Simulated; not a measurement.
**Optical response of a layer of NiS2 (model structure)**

A sheet has no bulk dielectric constant, so the results for NiS2 (model structure) are given per area. The cell was made here by substitution or stacking, whether or not such a phase is known.

Main program and level: unnamed code; DFT, PBE+U, plane-wave PAW, default files, scalar-relativistic, independent-particle optical response without local fields.

**1. Starting point**

The cell holds 3 atoms: 1 Ni and 2 S. Its edges and angles: a = 3.586 Å, b = 3.586 Å, c = 29.128 Å, α = 90.0°, β = 90.0°, γ = 60.0°. All O replaced by S in a single layer of NiO2. Vacuum lies along c. The height across the vacuum is the one that the program set for its solve, not the one typed.

**2. Relaxation**

The structure was built or cut out here, so it is relaxed before any spectrum is computed.

This step: DFT, PBE+U, plane-wave PAW, default files, scalar-relativistic, relaxation.

input.yaml reads:

```yaml
crystal:
  lattice:
    - [3.58646087, 0.0, 0.0]
    - [1.79391226, 3.10557247, 0.0]
    - [0.0, 0.0, 18.09069125]
  atoms:
    - { symbol: Ni, position: [0.3381561, 0.3381561, 0.5], spin: 1.0 }
    - { symbol: S, position: [0.0, 0.0, 0.57362897] }
    - { symbol: S, position: [0.6763122, 0.6763122, 0.42637103] }
  periodic: [true, true, false]
magnetization:
  spin_polarized: true
kpoints:
  mp_grid: { grid: [9, 9, 1] }
scf:
  occupations: { method: fermi_dirac, width: 0.05 }
hamiltonian:
  xc: pbe
  pseudopotentials: { kind: paw }
  hubbard: [{ species: Ni, l: d, u_eff: 6.2 }]
output:
  forces: true
  stress: true
relax:
  f_tol: 0.02
  max_steps: 50
  cell: {}
```

Command:

```sh
$ dft run input.yaml --threads 4 --pin off --max-ram 8192MiB --backend cpu --events-out ev --progress --plain --runs-dir out
```

Numbers of over 12 decimals in the logs are rounded to 6 here.

Output:

```text
Warning: crystal.periodic: the lattice vector that does not repeat stood 0.000° off the slab's normal, 18.091 Å along it as the deck builds it. The run solves the slab on a vector along the normal, 29.128 Å long, with every atom where it was (on the deck's vector they left 15.43 Å outside them, and the widest stretch free of ions among them is 1.33 Å). A fractional position that the run reports is one of the run's ce [...]
crystal.periodic: the lattice vector that does not repeat stood 0.000° off the slab's normal, 18.091 Å along it as the deck builds it. The run solves the slab on a vector along the normal, 29.128 Å long, with every atom where it was (on the deck's vector they left 15.43 Å outside them, and the widest stretch free of ions among them is 1.33 Å). A fractional position that the run reports is one of the run's cell, which [...]
Ni: projections on atomic orbitals take those of the free atom [Ne] 3s2 3p6 3d8 4s2, of charge +0.00 (hamiltonian.pseudopotentials.projection_atoms); the dataset's partial waves leave at most 1.6e-6 of an orbital's norm unspanned inside its sphere
S: projections on atomic orbitals take those of the free atom [Ne] 3s2 3p4, of charge +0.00 (hamiltonian.pseudopotentials.projection_atoms); the dataset's partial waves leave at most 1.6e-7 of an orbital's norm unspanned inside its sphere
Engine: dft, x86_64-unknown-linux-gnu
Pseudopotentials: kind: paw
Pseudopotential: Ni, paw, valence charge 18, recommended cutoff 420 eV (normal), Ni.paw
Pseudopotential: S, paw, valence charge 6, recommended cutoff 420 eV (normal), S.paw
Functional definition: PBE
  parameter kappa = 0.804
  parameter beta = 0.066725
  exchange = pbe_x(kappa = kappa, mu = beta*pi^2/3)
  correlation = pbe_c(beta = beta)
Crystal: 3 atoms, lattice volume = 324.428 Å³
Basis set: ecut = 420 eV, 6223 PW (Γ), exchange–correlation on 48×48×400 points (8 copies of the dense FFT grid, shifted against one another)
Bands: 20, of which v1, the nominal top of the filled ones, is band 15 counted from 1 (14 counted from 0)
Symmetry: 4 space group operations
Space group: C2/m (ITA 12), of the structure as read, at distance tolerance 6.9e-5 Å
Magnetic group: BNS 12.58 (UNI 65), of the structure as read, at distance tolerance 6.9e-5 Å
k-points: 25 of 81
Non-local potential: Ni, projectors of the file, l = 0: 3, l = 1: 2, l = 2: 3, l = 3: 1
Non-local potential: S, projectors of the file, l = 0: 2, l = 1: 2, l = 2: 2
PAW form: soft (Blöchl's): semilocal exchange-correlation on the pseudo side does not see the compensation charge
PAW one-centre angular grid: Ni, 590 points (default); XC on 64 Gauss nodes
PAW one-centre angular grid: S, 110 points (default); XC on 64 Gauss nodes
Initial density: superposition of atomic densities (neutral atoms: chi_scale 0, normalization atom)
Starting moments: Σ|m| = 1 μB on 1 of 3 sites
Initial wavefunctions: pseudopotential atomic-orbital guess
Functional: x = pbe(κ = 0.804, μ = 0.219515), c = pbe(β = 0.066725)
SCF iter   1: F=—  HF=-7641.308474 eV  |F-HF|=—  |Δ(HF+E_count)|=         —  Δρ=5.21e-2 (↑1.70e-2 ↓5.21e-2)  dr2=1.49e1  dr2_m=9.83e-1  M=0.198 μB ∫|m|=0.347 μB  β_m=0.30  ethr=3.10e-3  ⟨swp⟩=13.6  Hψ=8152  notcnv=0
preconditioner: auto → none  [metal: Δε(μ)=0.008 eV  Ē_g=9.372 eV  σ=0.050 eV  W_gap=0.04  n_scr=16 (ndim 8)  ℏωp=9.7 eV  f_vac=0.776  D(μ)=2.71/eV (n_scr^D=10)  sad-step TF]
SCF iter   2: F=—  HF=-7641.140743 eV  |F-HF|=—  |Δ(HF+E_count)|=   1.68e-1  Δρ=3.82e-2 (↑3.82e-2 ↓2.86e-2)  dr2=8.65e0  dr2_m=1.64e-1  M=0.040 μB ∫|m|=0.957 μB  β_m=0.30  ethr=3.10e-3  ⟨swp⟩=3.7  Hψ=2886  notcnv=0
SCF iter   3: F=—  HF=-7640.515032 eV  |F-HF|=—  |Δ(HF+E_count)|=   6.26e-1  Δρ=9.19e-3 (↑7.27e-3 ↓9.19e-3)  dr2=1.21e-1  dr2_m=8.61e-2  M=0.036 μB ∫|m|=0.927 μB  β_m=0.30  ethr=3.10e-3  ⟨swp⟩=3.5  Hψ=2867  notcnv=0  defer=6
SCF iter   4: F=—  HF=-7640.626209 eV  |F-HF|=—  |Δ(HF+E_count)|=   1.11e-1  Δρ=6.08e-3 (↑2.57e-3 ↓6.08e-3)  dr2=3.68e-2  dr2_m=3.31e-2  M=0.031 μB ∫|m|=0.989 μB  β_m=1.00  ethr=4.04e-4  ⟨swp⟩=3.5  Hψ=2472  notcnv=0  defer=1
SCF iter   5: F=—  HF=-7640.710439 eV  |F-HF|=—  |Δ(HF+E_count)|=   8.42e-2  Δρ=3.49e-3 (↑1.17e-3 ↓3.49e-3)  dr2=2.04e-2  dr2_m=1.37e-2  M=0.007 μB ∫|m|=1.154 μB  β_m=1.00  ethr=1.23e-4  ⟨swp⟩=3.1  Hψ=2061  notcnv=0  defer=1
SCF iter   6: F=—  HF=-7640.770057 eV  |F-HF|=—  |Δ(HF+E_count)|=   5.96e-2  Δρ=2.30e-3 (↑2.30e-3 ↓3.26e-4)  dr2=1.21e-2  dr2_m=5.02e-3  M=0.006 μB ∫|m|=1.242 μB  β_m=1.00  ethr=6.81e-5  ⟨swp⟩=3.0  Hψ=2228  notcnv=0  defer=1
SCF iter   7: F=—  HF=-7640.805545 eV  |F-HF|=—  |Δ(HF+E_count)|=   3.55e-2  Δρ=3.05e-3 (↑5.67e-4 ↓3.05e-3)  dr2=2.03e-2  dr2_m=9.66e-3  M=0.004 μB ∫|m|=1.366 μB  β_m=1.00  ethr=4.02e-5  ⟨swp⟩=2.3  Hψ=1775  notcnv=0  defer=1
SCF iter   8: F=—  HF=-7640.832299 eV  |F-HF|=—  |Δ(HF+E_count)|=   2.68e-2  Δρ=1.47e-3 (↑1.47e-3 ↓1.27e-3)  dr2=2.29e-4  dr2_m=5.59e-3  M=0.004 μB ∫|m|=1.457 μB  β_m=1.00  ethr=4.02e-5  ⟨swp⟩=2.6  Hψ=1865  notcnv=0  defer=1
SCF iter   9: F=—  HF=-7640.855794 eV  |F-HF|=—  |Δ(HF+E_count)|=   2.35e-2  Δρ=2.02e-3 (↑1.20e-3 ↓2.02e-3)  dr2=2.53e-3  dr2_m=7.67e-3  M=0.003 μB ∫|m|=1.564 μB  β_m=1.00  ethr=7.62e-7  ⟨swp⟩=2.9  Hψ=2368  notcnv=0  defer=1
SCF iter  10: F=—  HF=-7640.876670 eV  |F-HF|=—  |Δ(HF+E_count)|=   2.09e-2  Δρ=1.63e-3 (↑1.29e-3 ↓1.63e-3)  dr2=4.01e-4  dr2_m=6.35e-3  M=0.003 μB ∫|m|=1.660 μB  β_m=1.00  ethr=7.62e-7  ⟨swp⟩=2.9  Hψ=2388  notcnv=0  defer=1
SCF iter  11: F=—  HF=-7640.896983 eV  |F-HF|=—  |Δ(HF+E_count)|=   2.03e-2  Δρ=1.59e-3 (↑1.59e-3 ↓1.06e-3)  dr2=9.81e-4  dr2_m=5.20e-3  M=0.003 μB ∫|m|=1.746 μB  β_m=1.00  ethr=7.62e-7  ⟨swp⟩=3.2  Hψ=2427  notcnv=0  defer=1
SCF iter  12: F=—  HF=-7640.916447 eV  |F-HF|=—  |Δ(HF+E_count)|=   1.95e-2  Δρ=2.14e-3 (↑9.22e-4 ↓2.14e-3)  dr2=5.07e-3  dr2_m=6.95e-3  M=0.002 μB ∫|m|=1.848 μB  β_m=1.00  ethr=7.62e-7  ⟨swp⟩=3.1  Hψ=2175  notcnv=0  defer=1
SCF iter  13: F=—  HF=-7640.934067 eV  |F-HF|=—  |Δ(HF+E_count)|=   1.76e-2  Δρ=1.49e-3 (↑1.00e-3 ↓1.49e-3)  dr2=8.14e-4  dr2_m=4.59e-3  M=0.002 μB ∫|m|=1.928 μB  β_m=1.00  ethr=7.62e-7  ⟨swp⟩=2.9  Hψ=2169  notcnv=0  defer=1
SCF iter  14: F=—  HF=-7640.952974 eV  |F-HF|=—  |Δ(HF+E_count)|=   1.89e-2  Δρ=2.42e-3 (↑3.65e-4 ↓2.42e-3)  dr2=1.46e-2  dr2_m=5.70e-3  M=0.002 μB ∫|m|=2.021 μB  β_m=1.00  ethr=7.62e-7  ⟨swp⟩=3.1  Hψ=2201  notcnv=0  defer=1
SCF iter  15: F=—  HF=-7640.974598 eV  |F-HF|=—  |Δ(HF+E_count)|=   2.16e-2  Δρ=3.74e-3 (↑7.89e-4 ↓3.74e-3)  dr2=6.87e-2  dr2_m=6.56e-3  M=0.001 μB ∫|m|=2.123 μB  β_m=1.00  ethr=7.62e-7  ⟨swp⟩=2.6  Hψ=2044  notcnv=0  defer=2
[...]
SCF iter  15: F=—  HF=-7641.542806 eV  |F-HF|=—  |Δ(HF+E_count)|=   6.59e-4  Δρ=1.30e-4 (↑1.30e-4 ↓9.99e-5)  dr2=2.98e-5  dr2_m=2.76e-5  M=0.001 μB ∫|m|=0.348 μB  β_m=0.77  ethr=7.40e-9  ⟨swp⟩=5.6  Hψ=3535  notcnv=0  defer=2
SCF iter  16: F=—  HF=-7641.543744 eV  |F-HF|=—  |Δ(HF+E_count)|=   9.38e-4  Δρ=1.56e-4 (↑1.56e-4 ↓4.67e-5)  dr2=1.19e-4  dr2_m=1.07e-5  M=0.001 μB ∫|m|=0.177 μB  β_m=0.89  ethr=7.40e-9  ⟨swp⟩=5.2  Hψ=3629  notcnv=0  defer=2
SCF iter  17: F=—  HF=-7641.543967 eV  |F-HF|=—  |Δ(HF+E_count)|=   2.23e-4  Δρ=1.21e-4 (↑1.21e-4 ↓6.26e-5)  dr2=8.84e-5  dr2_m=2.67e-6  M=0.001 μB ∫|m|=0.090 μB  β_m=0.94  ethr=7.40e-9  ⟨swp⟩=5.7  Hψ=3920  notcnv=0  defer=2
SCF iter  18: F=—  HF=-7641.544037 eV  |F-HF|=—  |Δ(HF+E_count)|=   6.95e-5  Δρ=6.47e-5 (↑6.47e-5 ↓4.85e-5)  dr2=3.45e-5  dr2_m=2.23e-7  M=0.000 μB ∫|m|=0.019 μB  β_m=0.88  ethr=7.40e-9  ⟨swp⟩=5.0  Hψ=3319  notcnv=0  defer=2
SCF iter  19: F=—  HF=-7641.544036 eV  |F-HF|=—  |Δ(HF+E_count)|=   9.02e-7  Δρ=1.04e-5 (↑3.93e-6 ↓1.04e-5)  dr2=4.56e-7  dr2_m=5.10e-8  M=-0.000 μB ∫|m|=0.013 μB  β_m=0.94  ethr=7.40e-9  ⟨swp⟩=4.0  Hψ=2603  notcnv=0  defer=2
SCF iter  20: F=—  HF=-7641.544037 eV  |F-HF|=—  |Δ(HF+E_count)|=   1.39e-6  Δρ=1.24e-5 (↑1.24e-5 ↓8.65e-6)  dr2=1.22e-6  dr2_m=1.51e-8  M=-0.000 μB ∫|m|=0.005 μB  β_m=0.87  ethr=1.52e-9  ⟨swp⟩=3.7  Hψ=2408  notcnv=0  defer=2  recentre
iter 21 did not close the SCF: its close was put off for a magnetic moment that had not settled (scf_convergence_deferred on its scf_iter line)
SCF iter  21: F=-7641.544037 eV  HF=-7641.544037 eV  |F-HF|=2.86e-10  |Δ(HF+E_count)|=   1.70e-8  Δρ=2.84e-6 (↑1.49e-6 ↓2.84e-6)  dr2=1.65e-8  dr2_m=9.24e-9  M=-0.000 μB ∫|m|=0.004 μB  β_m=0.94  ethr=3.33e-10  ⟨swp⟩=2.1  Hψ=3232  notcnv=0
SCF iter  22: F=—  HF=-7641.544037 eV  |F-HF|=—  |Δ(HF+E_count)|=   1.92e-7  Δρ=3.62e-6 (↑3.62e-6 ↓3.23e-6)  dr2=1.73e-7  dr2_m=1.56e-9  M=0.000 μB ∫|m|=0.000 μB  β_m=0.75  ethr=5.51e-11  ⟨swp⟩=4.4  Hψ=2909  notcnv=0  defer=2  recentre
iter 23 did not close the SCF: its close was put off for a magnetic moment that had not settled (scf_convergence_deferred on its scf_iter line)
SCF iter  23: F=-7641.544037 eV  HF=-7641.544037 eV  |F-HF|=5.09e-8  |Δ(HF+E_count)|=   6.46e-9  Δρ=2.71e-6 (↑2.71e-6 ↓2.42e-6)  dr2=6.47e-8  dr2_m=4.63e-10  M=-0.000 μB ∫|m|=0.000 μB  β_m=0.78  ethr=5.51e-11  ⟨swp⟩=1.3  Hψ=3118  notcnv=0
iter 24 did not close the SCF: its close was put off for a magnetic moment that had not settled (scf_convergence_deferred on its scf_iter line)
SCF iter  24: F=-7641.544037 eV  HF=-7641.544037 eV  |F-HF|=1.36e-9  |Δ(HF+E_count)|=   3.47e-9  Δρ=4.46e-7 (↑4.20e-7 ↓4.46e-7)  dr2=1.72e-9  dr2_m=8.56e-11  M=-0.000 μB ∫|m|=0.000 μB  β_m=0.86  ethr=5.51e-11  ⟨swp⟩=1.7  Hψ=3072  notcnv=0
SCF iter  25: F=-7641.544037 eV  HF=-7641.544037 eV  |F-HF|=3.96e-10  |Δ(HF+E_count)|=  4.61e-10  Δρ=2.14e-7 (↑2.14e-7 ↓2.04e-7)  dr2=3.94e-10  dr2_m=1.20e-11  M=-0.000 μB ∫|m|=0.000 μB  ethr=5.75e-12  ⟨swp⟩=1.5  Hψ=3323  notcnv=0
SCF 1 converged in 25 iterations: F = -7641.544037 eV  dr2 = 3.94e-10
Initial density: read from a saved state, or passed on in memory by an earlier SCF of this step, an earlier step, the calling program or the single point that the run made first
Initial wavefunctions: those read from a saved state, or passed on in memory by an earlier step or the calling program
iter 1 solved again at ethr=1.31e-12 eV; its pass at ethr=3.33e-6 eV (dr2=3.93e-10 eV) is discarded
SCF iter   1: F=—  HF=-7641.544037 eV  |F-HF|=—  |Δ(HF+E_count)|=         —  Δρ=2.12e-7 (↑2.12e-7 ↓2.05e-7)  dr2=3.95e-10  dr2_m=1.20e-11  M=-0.000 μB ∫|m|=0.000 μB  ethr=1.31e-12  ⟨swp⟩=1.5  Hψ=7338  notcnv=0
SCF iter   2: F=—  HF=-7641.546218 eV  |F-HF|=—  |Δ(HF+E_count)|=   2.18e-3  Δρ=3.91e-3 (↑3.14e-3 ↓3.91e-3)  dr2=1.23e-1  dr2_m=9.47e-4  M=0.004 μB ∫|m|=0.808 μB  ethr=3.33e-6  ⟨swp⟩=1.2  Hψ=7711  notcnv=0
SCF iter   3: F=—  HF=-7641.538207 eV  |F-HF|=—  |Δ(HF+E_count)|=   8.01e-3  Δρ=7.32e-4 (↑7.32e-4 ↓1.99e-4)  dr2=7.14e-4  dr2_m=4.51e-4  M=0.001 μB ∫|m|=0.703 μB  ethr=3.33e-6  ⟨swp⟩=1.3  Hψ=3803  notcnv=0
SCF iter   4: F=—  HF=-7641.544009 eV  |F-HF|=—  |Δ(HF+E_count)|=   5.80e-3  Δρ=4.56e-5 (↑4.56e-5 ↓1.06e-5)  dr2=6.43e-6  dr2_m=1.04e-6  M=0.000 μB ∫|m|=0.055 μB  ethr=3.33e-6  ⟨swp⟩=1.0  Hψ=2531  notcnv=0
iter 1 solved again at ethr=1.31e-12 eV; its pass at ethr=3.33e-6 eV (dr2=3.93e-10 eV) is discarded
SCF iter   1: F=—  HF=-7641.544037 eV  |F-HF|=—  |Δ(HF+E_count)|=         —  Δρ=2.12e-7 (↑2.12e-7 ↓2.05e-7)  dr2=3.95e-10  dr2_m=1.20e-11  M=-0.000 μB ∫|m|=0.000 μB  ethr=1.31e-12  ⟨swp⟩=1.5  Hψ=7338  notcnv=0
SCF iter   2: F=—  HF=-7642.993048 eV  |F-HF|=—  |Δ(HF+E_count)|=    1.45e0  Δρ=4.59e-2 (↑2.63e-2 ↓4.59e-2)  dr2=1.25e1  dr2_m=2.63e-1  M=0.026 μB ∫|m|=0.896 μB  ethr=3.33e-6  ⟨swp⟩=1.6  Hψ=10216  notcnv=0
SCF iter   3: F=—  HF=-7641.543330 eV  |F-HF|=—  |Δ(HF+E_count)|=    1.45e0  Δρ=9.26e-3 (↑3.02e-3 ↓9.26e-3)  dr2=4.03e-1  dr2_m=2.57e-2  M=0.004 μB ∫|m|=1.313 μB  ethr=7.77e-6  ⟨swp⟩=1.3  Hψ=4818  notcnv=0
SCF iter   4: F=—  HF=-7641.537912 eV  |F-HF|=—  |Δ(HF+E_count)|=   5.42e-3  Δρ=9.55e-4 (↑9.55e-4 ↓2.33e-4)  dr2=3.19e-3  dr2_m=4.29e-4  M=0.001 μB ∫|m|=0.735 μB  ethr=3.33e-6  ⟨swp⟩=1.3  Hψ=4888  notcnv=0
SCF iter   5: F=—  HF=-7641.543795 eV  |F-HF|=—  |Δ(HF+E_count)|=   5.88e-3  Δρ=1.07e-4 (↑1.07e-4 ↓7.25e-5)  dr2=2.22e-5  dr2_m=1.91e-5  M=0.001 μB ∫|m|=0.156 μB  ethr=3.33e-6  ⟨swp⟩=1.6  Hψ=3742  notcnv=0
SCF converged after 8 iterations
Magnetization: 0.0000 μB (15.0000 up, 15.0000 down)
Absolute magnetization: 0.0001 μB (∫|ρ↑−ρ↓|, with the PAW one-centre terms)
Spin contamination: 0.0000 ħ² per cell (⟨S²⟩ above its minimum at these occupations)
Per-site moments (μB) at R_I (Å): [(4.77555673097265e-5, 0.932812), (-1.5226304294200207e-5, 0.932812), (-1.5226304294245107e-5, 0.932812)]
Free energy (F): -7641.544037 eV
Harris-Foulkes:  -7641.544037 eV  (|F-HF|=9.09e-13)
Internal energy: -7641.543351 eV  (E = F + TS)
E sigma→0 (E₀):  -7641.543694 eV
Entropy (-TS):   -0.000687 eV (-0.229 meV/atom)
Fermi energy:    -5.545827 eV
--- Per-component energies (eV) ---
  E_band       = -874.916957
  E_kinetic    = 494.709040
  E_local      = -57557.107888  (includes V_loc(G=0)·N_el)
  E_nonlocal   = 693.140722
  E_hartree    = 28166.365391
  E_xc         = -277.948804
  E_vxc        = -282.820173  (∫ρ·V_xc dr)
  E_hubbard    = 2.903699  (on-site DFT+U / exact-exchange correction)
  E_vhub       = -21.137854  (the Hubbard potential's part of the band-sum identity)
  E_paw        = -2829.990567  (= ΣΔE_a)
  E_vpaw       = -534.432442  (= ΣTr[D̂ρ^β])
  E_aug_tail   = 0.000498  (compensation charges beyond the density's cutoff)
  E_ewald      = 23666.384557
  E_smearing   = -0.000687  (= −TS)
  E_closure    = -0.000000  (closes the sum)
  Σ components = -7641.544037   (vs F -7641.544037, Δ=0.00e0)
--- Forces (eV/Å), atoms counted from 1 ---
  atom   1  Ni     0.00000000     0.00000000     0.00000000
  atom   2  S     -0.00566806    -0.00327163     0.00197418
  atom   3  S      0.00566806     0.00327163    -0.00197418
  max |Σ_I F_I| component: 0.00e0 eV/Å
--- 2D stress c σ (N/m, compression-positive) ---
        0.041283       0.011919      -0.000000
        0.011919       0.027513       0.000000
       -0.000000       0.000000       0.000000
  P = ½ c Tr σ = 0.0344 N/m
--- Relaxed structure (7 steps of the walk, 6 accepted, 1 SCFs on fresh bases) ---
  F+E_penalty+E_count = -7641.54403747 eV   max|allowed force component| = 5.668e-3 eV/Å   (the final SCF, on the basis selected at the relaxed cell)
  cell:  # Å, volume = 282.0049 Å³
    - [3.343526, -0.000408281, 0]
    - [1.672045, 2.895415, 0]
    - [0, 0, 29.127996]
  atoms:
    - { symbol: Ni, position: [0.338156, 0.338156, 0.310538] }
    - { symbol: S, position: [0.00495242, 0.00495242, 0.351019] }
    - { symbol: S, position: [0.671360, 0.671360, 0.270057] }
```

The job ended after 37 s (4 threads of AMD EPYC 9R45, shared host; peak memory 1.2 GiB).

With the open boundary the program solves in a cell lengthened to 29.1 Å along the normal; volumes below are of that cell.

Step by step:

```tsv
step	energy less that of the first step (eV)	largest force component (eV/Å)	volume (Å³)
1	0.0000	1.2144	324.43
2	-0.3134	0.5614	317.25
3	-0.4404	0.4672	295.39
4	-0.4897	0.1912	282.23
5	-0.4887	0.2011	283.96
6	-0.4933	0.0051	282.73
7	-0.4933	0.0057	282.00
8*	-0.4921	0.0057	282.00
8*	-0.4921	0.0057	282.00
```

Relaxation steps marked * repeat the geometry before them on a plane-wave basis chosen anew for their cell, so energy and pressure can jump there. Relaxation step 5 was tried and not accepted.

Forces are held to the 4 operations that the run works with; a distortion that breaks them can't arise in this run.

```tsv
cell as run	before	after	change
a (Å)	3.586	3.344	-6.8 %
b (Å)	3.586	3.344	-6.8 %
γ (°)	59.99	60.00	+0.0 %
```

The atoms that moved most (Å, along periodic axes as changes of fractional coordinates times the final cell, across vacuum about the mean position):

```tsv
atom	dx	dy	dz	length
S2	0.025	0.014	-0.153	0.156
S3	-0.025	-0.014	0.153	0.156
```

Final coordinates:

```
Ni S
1.0
     3.34353   -0.00041    0.00000
     1.67204    2.89542    0.00000
     0.00000    0.00000   29.12800
Ni S
1 2
Direct
  0.33816 0.33816 0.31054
  0.00495 0.00495 0.35102
  0.67136 0.67136 0.27006
```

The relaxation ends with a largest force component of 0.0057 eV/Å. The starting moments have collapsed: the run ends non-magnetic.

(Continued in part 2 of 2.)

[Logs are printed without paths, hosts, clocks, repeated set-up lines and the standing remarks that a program may print on its own settings, such as how far it seeks lower states.]

[Hosts, paths, dates, database ids (printed as entryN), source tags and the programs' standing remarks are cut or masked in the printed files.]
